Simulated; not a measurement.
# Li2ZrN2 (model structure): what the settings do to the optical spectrum, part 2 of 2

Aim: to see which settings the spectrum of Li2ZrN2 (model structure) depends on, and what each costs. The cell was made here by substitution or stacking, whether or not such a phase is known.

DFT, PBE, plane-wave PAW, default files, scalar-relativistic, independent-particle optical response without local fields.

So far. Step 5 (Scissors of 1 eV): The static polarisability goes from 3.83 to 3.11 Å, the least direct gap goes from 0.917 to 1.92 eV, the onset goes from 2.28 to 3.24 eV and the strongest peak goes from 7.69 to 8.69 eV, at about the same cost. Step 6 (Spin-orbit coupling): The static polarisability stays at 3.83 Å, the least direct gap goes from 0.917 to 0.902 eV, the onset stays at 2.28 eV and the strongest peak stays at 7.69 eV, at 7.8 times the base run's time.

### Step 7. Line width, 0.03 eV

Only the lines' width or shape changes, not the transitions.

This step: DFT, PBE, plane-wave PAW, default files, scalar-relativistic, independent-particle optical response without local fields.

input.yaml

```yaml
crystal:
  lattice:
    - [5.6204857503, 9.4e-09, 0.0]
    - [-2.8102428778, 1.6224944758, 0.0]
    - [0.0, 0.0, 19.18]
  atoms:
    - { symbol: Zr, position: [0.0, 0.0, 0.5] }
    - { symbol: "N", position: [0.6666666667, 0.0, 0.5641271231] }
    - { symbol: "N", position: [0.3333333333, 0.0, 0.4358728769] }
    - { symbol: Li, position: [0.3333333333, 0.0, 0.6090903812] }
    - { symbol: Li, position: [0.6666666667, 0.0, 0.3909096188] }
kpoints:
  mp_grid: { grid: [16, 16, 1] }
scf:
  occupations: { method: fixed }
hamiltonian:
  xc: pbe
  pseudopotentials: { kind: paw }
output:
  optics:
    e_range: [0, 10]
    de: 0.05
    sigma: 0.03
    nscf_kmesh: { grid: [24, 24, 1] }
    bands: { spectra_wanted_up_to: 10 }
```

Started as:

```console
$ dft run input.yaml --threads 4 --pin off --max-ram 8192MiB --backend cpu --events-out ev --progress --plain --runs-dir out
```

Numbers of over 12 decimals in the logs are rounded to 6 here.

The program printed:

```text
[...]
Crystal: 5 atoms, lattice volume = 174.906 Å³
Basis set: ecut = 420 eV, 3473 PW (Γ)
Bands: 19, of which v1, the nominal top of the filled ones, is band 14 counted from 1 (13 counted from 0)
[...]
k-points: 30 of 256
[...]
SCF 1 converged in 10 iterations: F = -5366.413102 eV  dr2 = 3.46e-13
[...]
SCF converged after 10 iterations
Free energy (F): -5366.413102 eV
[...]
Fermi energy:    1.174695 eV
[...]
(head of the table of spectra)
# eps_inf(xx yy zz) = 3.506526 3.506526 3.336247
# eps_inf_bands = all
# eps_inf_summed_bands(xx yy zz) = 3.437006 3.437006 3.245194
# eps_inf_completed(xx yy zz) = 3.506526 3.506526 3.336247
# k_sum = mesh_cells
# eps2_relative_error = 0.0023
# eps_inf_relative_error = 0.0042
# f_sum_n_eff(xx yy zz) = 15.970818 15.970818 14.823355 of n_electrons = 28.000000
# f_sum_n_eff_momentum_only(xx yy zz) = 15.906315 15.906315 14.949449
# n_bands = 40
# n_bands_set_by = photon_energy
# valid_up_to_ev = 14.285017
# evaluated_top_ev = 66.600000
# all_electron_strengths = true
# band_completion = completed
# lanczos_steps = 14
# wanted_up_to_ev = 10.000000
# change_inside_cells = 0.0033 (estimated)
```

Wall time 22 s (4 threads of Intel Xeon Platinum 8375C at 2.90GHz (Ice Lake), shared host); peak memory 1.4 GiB; 81 s of CPU time.

This step gave:

```
onset (0.5 % absorbance, or the direct gap if higher) : 2.341 eV
strongest absorbance peak                             : 7.688 eV
peak absorbance                                       : 23.75 %
least direct gap on the mesh                          : 0.9173 eV
bands summed                                          : 40
spectra valid up to                                   : 14.29 eV
program's estimate of the k-sum error in Im epsilon   : 0.23 %
```

The absorbance of the free sheet has structure finer than the step of the table below, so its rows give means over 0.5 eV, whole bins alone (the curve runs from 0 to 10 eV). Peaks (eV: height): base run 2.75: 15.7, 7.70: 22.3, 8.65: 17.8, 9.50: 12.9; line width, 0.03 eV 2.75: 18.3, 3.10: 10.9, 5.25: 9.81, 6.20: 9.73, 7.70: 23.7, 8.65: 19.5, 9.50: 13.7.

The runs together. Table of absorbance of the free sheet by photon energy; means over each step:

```tsv
photon energy (eV)	base run (%)	line width, 0.03 eV (%)
0.5	2.4e-5	0
1.0	0.0254	0.0257
1.5	0.0502	0.0493
2.0	0.188	0.183
2.5	7.30	7.27
3.0	10.8	10.7
3.5	8.95	8.96
4.0	6.33	6.31
4.5	5.44	5.42
5.0	6.51	6.45
5.5	7.79	7.82
6.0	8.47	8.48
6.5	7.90	7.90
7.0	10.8	10.8
7.5	18.0	18.0
8.0	17.8	17.7
8.5	15.5	15.6
9.0	11.5	11.3
9.5	11.0	11.0
```

The static polarisability stays at 3.83 Å, the least direct gap stays at 0.917 eV, the onset goes from 2.28 to 2.34 eV and the strongest peak stays at 7.69 eV, at about the same cost.

### Step 8. Coarser mesh, 15×15×1

The spectrum is a sum over the zone, so the mesh is the first thing to converge.

Edit input.yaml of step 7 so:

```diff
@@ -22,4 +22,4 @@
     de: 0.05
-    sigma: 0.03
-    nscf_kmesh: { grid: [24, 24, 1] }
+    sigma: 0.1
+    nscf_kmesh: { grid: [15, 15, 1] }
     bands: { spectra_wanted_up_to: 10 }
```

The program printed:

```text
[...]
Crystal: 5 atoms, lattice volume = 174.906 Å³
Basis set: ecut = 420 eV, 3473 PW (Γ)
Bands: 19, of which v1, the nominal top of the filled ones, is band 14 counted from 1 (13 counted from 0)
[...]
k-points: 30 of 256
[...]
SCF 1 converged in 10 iterations: F = -5366.413102 eV  dr2 = 3.46e-13
[...]
SCF converged after 10 iterations
Free energy (F): -5366.413102 eV
[...]
Fermi energy:    1.174695 eV
[...]
(head of the table of spectra)
# eps_inf(xx yy zz) = 3.507194 3.507194 3.336967
# eps_inf_bands = all
# eps_inf_summed_bands(xx yy zz) = 3.443711 3.443711 3.251389
# eps_inf_completed(xx yy zz) = 3.507194 3.507194 3.336967
# k_sum = mesh_cells
# eps2_relative_error = 0.0007
# eps_inf_relative_error = 0.0044
# f_sum_n_eff(xx yy zz) = 16.262206 16.262206 15.089960 of n_electrons = 28.000000
# f_sum_n_eff_momentum_only(xx yy zz) = 16.152189 16.152189 15.164445
# n_bands = 41
# n_bands_set_by = photon_energy
# valid_up_to_ev = 14.440353
# evaluated_top_ev = 67.050000
# all_electron_strengths = true
# band_completion = completed
# lanczos_steps = 15
# wanted_up_to_ev = 10.000000
# change_inside_cells = 0.0042 (estimated)
```

Run time: 11 s. Hardware: 4 threads; peak memory 1.2 GiB; 42 s of CPU time.

Numbers from this step:

| Item | Value |
| --- | --- |
| static polarisability along x | 3.827 Å |
| onset (0.5 % absorbance, or the direct gap if higher) | 2.285 eV |
| strongest absorbance peak | 7.690 eV |
| peak absorbance | 22.29 % |
| bands summed | 41 |
| spectra valid up to | 14.44 eV |
| program's estimate of the k-sum error in Im epsilon | 0.07 % |
| electrons in the f-sum | 16.26 |

The absorbance of the free sheet has structure finer than the step of the table below, so its rows give means over 0.5 eV, whole bins alone (the curve runs from 0 to 10 eV). Peaks (eV: height): base run 2.75: 15.7, 7.70: 22.3, 8.65: 17.8, 9.50: 12.9; coarser mesh, 15×15×1 2.75: 15.7, 7.70: 22.3, 8.65: 17.8, 9.50: 12.9.

The runs together. The absorbance of the free sheet by photon energy; means over each step:

```tsv
photon energy (eV)	base run (%)	coarser mesh, 15×15×1 (%)
0.5	2.4e-5	2.4e-5
1.0	0.0254	0.0254
1.5	0.0502	0.0502
2.0	0.188	0.188
2.5	7.30	7.29
3.0	10.8	10.8
3.5	8.95	8.95
4.0	6.33	6.33
4.5	5.44	5.43
5.0	6.51	6.51
5.5	7.79	7.79
6.0	8.47	8.47
6.5	7.90	7.91
7.0	10.8	10.8
7.5	18.0	18.0
8.0	17.8	17.8
8.5	15.5	15.5
9.0	11.5	11.5
9.5	11.0	11.0
```

The static polarisability stays at 3.83 Å, the least direct gap stays at 0.917 eV, the onset hardly moves (2.285 to 2.285 eV) and the strongest peak stays at 7.69 eV, in 59 % of the base run's time.

### Step 9. The ladder

Missteps, static runs and runs along another axis are left out of this table.

Times are for 4 threads of Intel Xeon Platinum 8375C at 2.90GHz (Ice Lake), shared host. Results by setting:

```tsv
no.	run	least direct gap on the mesh (eV)	static polarisability along x (Å)	onset (0.5 % absorbance, or the direct gap if higher) (eV)	strongest absorbance peak (eV)	time	memory (GiB)
1	spectrum	0.9173	3.827	2.285	7.690	19 s	1.3
2	scissors of 1 eV	1.917	3.114	3.236	8.689	18 s	1.3
3	spin-orbit coupling	0.9020	3.826	2.283	7.694	2.5 min	2.5
4	line width, 0.03 eV	0.9173	3.826	2.341	7.688	22 s	1.4
5	coarser mesh, 15×15×1	0.9173	3.827	2.285	7.690	11 s	1.2
```

### Step 10. What came out

```json
{"static polarisability along x": "3.83 Å", "onset (0.5 % absorbance, or the direct gap if higher)": "2.28 eV", "strongest absorbance peak": "7.69 eV", "peak absorbance": "22.3 %"}
```

What this shows: The static polarisability, missteps apart, moves most in “scissors of 1 eV” (-19 %). It changes by under 1 % in “line width, 0.03 eV”, “spin-orbit coupling” and “coarser mesh, 15×15×1”. The absorbance passes 0.5 % only at 2.28 eV, 1.37 eV above the least direct gap: the lowest transitions are weak or forbidden for this polarisation, or few states take part. Across the runs of step 9 the least direct gap on the mesh runs from 0.902 eV (spin-orbit coupling) to 1.92 eV (scissors of 1 eV), while the wall time spans a factor of 13. Excitons and phonon-assisted transitions are missing, and so are local fields; PBE gaps are as a rule too small, which pulls the onset down and the polarisability up. In the base run ε includes the program's bounded estimate of what the bands above those summed add. In the base run the cell is 19.2 Å high, and the in-plane polarisability is (ε − 1) times that height over 4π; a run in another cell uses its own height.

[Logs are printed without paths, hosts, clocks, repeated set-up lines and the standing remarks that a program may print on its own settings, such as how far it seeks lower states.]

[Hosts, paths, dates, database ids (printed as entryN), source tags and the programs' standing remarks are cut or masked in the printed files.]
